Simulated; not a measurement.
# Polarisability and absorbance of two-dimensional Sr2CaN2

A sheet has no bulk dielectric constant, so the results for Sr2CaN2 are given per area.

Method: DFT, PBE, plane-wave PAW, default files, scalar-relativistic, independent-particle optical response without local fields.

This is a report of a sequence of runs, with most program output left out.

### 1. The starting structure

The cell holds 5 atoms: 2 Sr, 1 Ca and 2 N. Its edges and angles: a = 3.802 Å, b = 6.586 Å, c = 34.565 Å, α = 90.0°, β = 90.0°, γ = 150.0°. It derives from Sr2CaN2. One layer cut from layered Sr2CaN2. Vacuum lies along c. The height across the vacuum is the one that the program set for its solve, not the one typed.

### 2. Relaxation

Spectra hang on bond lengths, so the cell is first brought to its minimum.

This step: DFT, PBE, plane-wave PAW, default files, scalar-relativistic, relaxation.

input.yaml reads:

```yaml
crystal:
  lattice:
    - [3.80217927, 0.0, 0.0]
    - [-5.7032689, 3.29278384, 0.0]
    - [0.0, 0.0, 21.38226034]
  atoms:
    - { symbol: Sr, position: [0.0, 0.0, 0.62585808] }
    - { symbol: Sr, position: [0.0, 0.33333333, 0.37414192] }
    - { symbol: Ca, position: [0.0, 0.66666667, 0.5] }
    - { symbol: "N", position: [0.0, 0.0, 0.42750139] }
    - { symbol: "N", position: [0.0, 0.33333333, 0.57249861] }
  periodic: [true, true, false]
kpoints:
  mp_grid: { grid: [14, 14, 1] }
scf:
  occupations: { method: fermi_dirac, width: 0.05 }
hamiltonian:
  xc: pbe
  pseudopotentials: { kind: paw }
output:
  forces: true
  stress: true
relax:
  f_tol: 0.02
  max_steps: 50
  cell: {}
```

Command:

```sh
> dft run input.yaml --threads 4 --pin off --max-ram 8192MiB --backend cpu --events-out ev --progress --plain --runs-dir out
```

The job ended after 16 s (4 threads of Intel Xeon Platinum 8488C (Sapphire Rapids), shared host; peak memory 0.97 GiB).

With the open boundary the program solves in a cell lengthened to 34.6 Å along the normal; volumes below are of that cell.

The steps of the relaxation:

```
step  energy less that of the first step (eV)  largest force component (eV/Å)  volume (Å³)
   1                                   0.0000                          0.1760       432.74
   2                                   0.0178                          0.3606       433.61
   3                                  -0.0051                          0.0020       432.30
  4*                                  -0.0050                          0.0020       432.30
```

Relaxation steps marked * repeat the geometry before them on a plane-wave basis chosen anew for their cell, so energy and pressure can jump there. Relaxation step 2 was tried and not accepted.

The run keeps the 12 symmetry operations that it works with, so distortions that break them were not tested.

```
cell as run  before  after  change
      a (Å)   3.802  3.800  -0.1 %
      b (Å)   6.586  6.582  -0.1 %
```

The atoms that moved most (Å, along periodic axes as changes of fractional coordinates times the final cell, across vacuum about the mean position):

```
atom     dx     dy      dz  length
 Sr2  0.000  0.000   0.023   0.023
 Sr1  0.000  0.000  -0.023   0.023
```

The relaxation ends with a largest force component of 0.0020 eV/Å.

### 3. Ground state and bands

First the ground state: is it a metal or has it a gap?

This step: DFT, PBE, plane-wave PAW, default files, scalar-relativistic, ground state.

The cell differs from the one that the last finished run ended in (c 34.565 → 20.340 Å).

input.yaml reads:

```yaml
crystal:
  lattice:
    - [3.8002379937, -2.9e-09, 0.0]
    - [-5.7003569881, 3.2911026473, 0.0]
    - [0.0, 0.0, 20.34]
  atoms:
    - { symbol: Sr, position: [0.0, 0.0, 0.6311841816] }
    - { symbol: Sr, position: [0.0, 0.3333333333, 0.3688158184] }
    - { symbol: Ca, position: [0.0, 0.6666666667, 0.5] }
    - { symbol: "N", position: [0.0, 0.0, 0.4235535567] }
    - { symbol: "N", position: [0.0, 0.3333333333, 0.5764464433] }
kpoints:
  mp_grid: { grid: [14, 14, 1] }
  band_path:
    path:
      - [0.0, 0.0, 0.0]
      - [0.5, -0.5, 0.0]
      - [0.33333333, 0.0, 0.0]
      - [0.0, 0.0, 0.0]
    npoints: 20
scf:
  occupations: { method: fermi_dirac, width: 0.05 }
  n_extra_bands: 9
hamiltonian:
  xc: pbe
  pseudopotentials: { kind: paw }
output:
  forces: true
  stress: true
  populations: true
  write_bands: true
```

Wall time 5.1 s (4 threads); peak memory 0.76 GiB; 16 s of CPU time.

This step gave:

```
free energy         : -9675.6632 eV
Fermi energy        : 1.999 eV
electrons           : 40
symmetry operations : 12
gap on the path     : 0 eV
```

There are states at the Fermi level within the smearing, so the occupations stay smeared and the carriers get a Drude term.

Electronic bands along the path, in eV, zero at the Fermi level; # counts the bands kept:

```
  point     #5     #6     #7     #8     #9   #10   #11   #12
      Γ  -0.67  -0.67  -0.36  -0.26  -0.26  0.14  1.71  2.49
halfway  -1.11  -0.47  -0.26  -0.18   0.62  0.68  2.61  3.12
      M  -0.52  -0.35  -0.19  -0.12   1.95  1.95  2.62  2.95
halfway  -0.52  -0.44  -0.41  -0.19   2.13  2.15  2.76  3.02
      K  -0.67  -0.55  -0.32  -0.32   2.36  2.42  2.90  2.90
halfway  -1.07  -0.43  -0.42  -0.16   0.87  0.93  2.89  3.20
      Γ  -0.67  -0.67  -0.36  -0.26  -0.26  0.14  1.71  2.49
```

### 4. Spectrum

The spectrum is a sum over vertical transitions between filled and empty bands at the fixed density, so many empty bands are needed.

This step: DFT, PBE, plane-wave PAW, default files, scalar-relativistic, independent-particle optical response without local fields.

input.yaml, the sections that differ from step 3:

```yaml
kpoints:
  mp_grid: { grid: [18, 18, 1] }
scf:
  occupations: { method: fermi_dirac, width: 0.1 }
output:
  optics:
    e_range: [0, 20]
    de: 0.05
    sigma: 0.1
    drude_damping: 0.05
    nscf_kmesh: { grid: [27, 27, 1] }
    bands: { spectra_wanted_up_to: 20 }
# crystal, hamiltonian: as in step 3
```

It took 3.6 min on 4 threads; peak memory 3.3 GiB.

Read-outs, printed or worked out from the files:

```
strongest absorbance peak                           : 7.230 eV
peak absorbance                                     : 14.38 %
bands summed                                        : 129
spectra valid up to                                 : 28.42 eV
program's estimate of the k-sum error in Im epsilon : 0.06 %
electrons in the f-sum                              : 31.65
```

The absorbance of the free sheet, E ∥ x or y has structure finer than the step of the table below, so its rows give means over 0.5 eV, whole bins alone (the curve runs from 0.3 to 20 eV). Peaks (eV: height): 3.00: 9.24, 3.65: 13.1, 6.35: 10.3, 7.25: 14.3, 8.65: 10.8, 13.85: 5.23, 19.15: 12.8.

Table of absorbance of the free sheet, E ∥ x or y by photon energy; means over each step:

```
photon energy (eV)  absorbance of the free sheet, E ∥ x or y (%)
               1.0                                          3.03
               1.5                                          2.59
               2.0                                          3.82
               2.5                                          5.21
               3.0                                          7.49
               3.5                                          9.50
               4.0                                          9.43
               4.5                                          6.78
               5.0                                          6.87
               5.5                                          7.93
               6.0                                          9.32
               6.5                                          9.51
               7.0                                          10.6
               7.5                                          13.3
               8.0                                          9.80
               8.5                                          9.79
               9.0                                          8.83
               9.5                                          5.19
              10.0                                          4.91
              10.5                                          4.07
              11.0                                          4.06
              11.5                                          4.34
              12.0                                          3.49
              12.5                                          3.52
              13.0                                          3.58
              13.5                                          4.70
              14.0                                          4.79
              14.5                                          4.30
              15.0                                          4.49
              15.5                                          4.05
              16.0                                          3.69
              16.5                                          3.48
              17.0                                          2.96
              17.5                                          3.25
              18.0                                          4.63
              18.5                                          6.49
              19.0                                          9.69
              19.5                                          10.2
```

The Im polarisability per area, E ∥ x or y has structure finer than the step of the table below, so its rows give means over 0.5 eV, whole bins alone (the curve runs from 0.3 to 20 eV). Peaks (eV: height): 0.85: 6.35, 3.00: 5.35, 3.65: 6.53, 7.20: 3.65, 19.15: 1.21.

Im polarisability per area, E ∥ x or y against photon energy; means over each step:

```
photon energy (eV)  Im polarisability per area, E ∥ x or y (Å)
               1.0                                        5.03
               1.5                                        2.82
               2.0                                        3.11
               2.5                                        3.45
               3.0                                        4.29
               3.5                                        4.72
               4.0                                        4.12
               4.5                                        2.55
               5.0                                        2.33
               5.5                                        2.46
               6.0                                        2.70
               6.5                                        2.55
               7.0                                        2.67
               7.5                                        3.24
               8.0                                        2.15
               8.5                                        2.01
               9.0                                        1.71
               9.5                                       0.907
              10.0                                       0.813
              10.5                                       0.637
              11.0                                       0.603
              11.5                                       0.620
              12.0                                       0.474
              12.5                                       0.458
              13.0                                       0.449
              13.5                                       0.575
              14.0                                       0.566
              14.5                                       0.487
              15.0                                       0.492
              15.5                                       0.428
              16.0                                       0.376
              16.5                                       0.344
              17.0                                       0.282
              17.5                                       0.301
              18.0                                       0.424
              18.5                                       0.591
              19.0                                       0.893
              19.5                                       0.918
```

Table of Re polarisability per area, E ∥ x or y by photon energy:

```
photon energy (eV)  Re polarisability per area, E ∥ x or y (Å)
               0.5                                        2.21
               1.0                                        2.23
               1.5                                        2.69
               2.0                                        3.64
               2.5                                        3.55
               3.0                                        1.94
               3.5                                        3.35
               4.0                                     -0.0732
               4.5                                      0.0536
               5.0                                       0.429
               5.5                                       0.940
               6.0                                       0.472
               6.5                                      0.0173
               7.0                                       0.907
               7.5                                      -0.642
               8.0                                       -1.42
               8.5                                      -0.647
               9.0                                       -1.53
               9.5                                       -1.01
              10.0                                      -0.886
              10.5                                      -0.736
              11.0                                      -0.349
              11.5                                      -0.421
              12.0                                      -0.357
              12.5                                      -0.178
              13.0                                      -0.121
              13.5                                      -0.115
              14.0                                      -0.151
              14.5                                     -0.0658
              15.0                                     -0.0965
              15.5                                     -0.0461
              16.0                                     -0.0501
              16.5                                      0.0594
              17.0                                       0.122
              17.5                                       0.321
              18.0                                       0.423
              18.5                                       0.587
              19.0                                       0.639
              19.5                                       0.201
              20.0                                       0.195
```

### 5. Summary of results

| Item | Value |
| --- | --- |
| gap on the path | 0 eV |
| strongest absorbance peak | 7.23 eV |
| peak absorbance | 14.4 % |

What this shows: At this level (PBE, independent particles) the Sr2CaN2 sheet is metallic or nearly so and absorbs 4.5 % of green light at normal incidence. In the base run the highest peak of the absorbance, the carriers’ rise at the lowest energies apart, is 14.4 % of normally incident light, at 7.23 eV (E ∥ x, up to 20 eV). In the base run ε includes the program's bounded estimate of what the bands above those summed add. The carriers' damping of 0.05 eV is typed, not computed; it shapes the response at the lowest energies. In the base run the cell is 20.3 Å high, and the in-plane polarisability is (ε − 1) times that height over 4π; a run in another cell uses its own height. Bands touch or overlap by little at this level, so the carriers are few and their weight hangs on smearing, mesh and functional. The Fermi-Dirac width of 0.1 eV acts as an electron temperature of 1200 K in the carriers' term. Besides steps told in other documents, this task had 1 step that ran out of time; those not told in a step above aren't shown.

[Logs are printed without paths, hosts, clocks, repeated set-up lines and the standing remarks that a program may print on its own settings, such as how far it seeks lower states.]

[Hosts, paths, dates, database ids (printed as entryN), source tags and the programs' standing remarks are cut or masked in the printed files.]
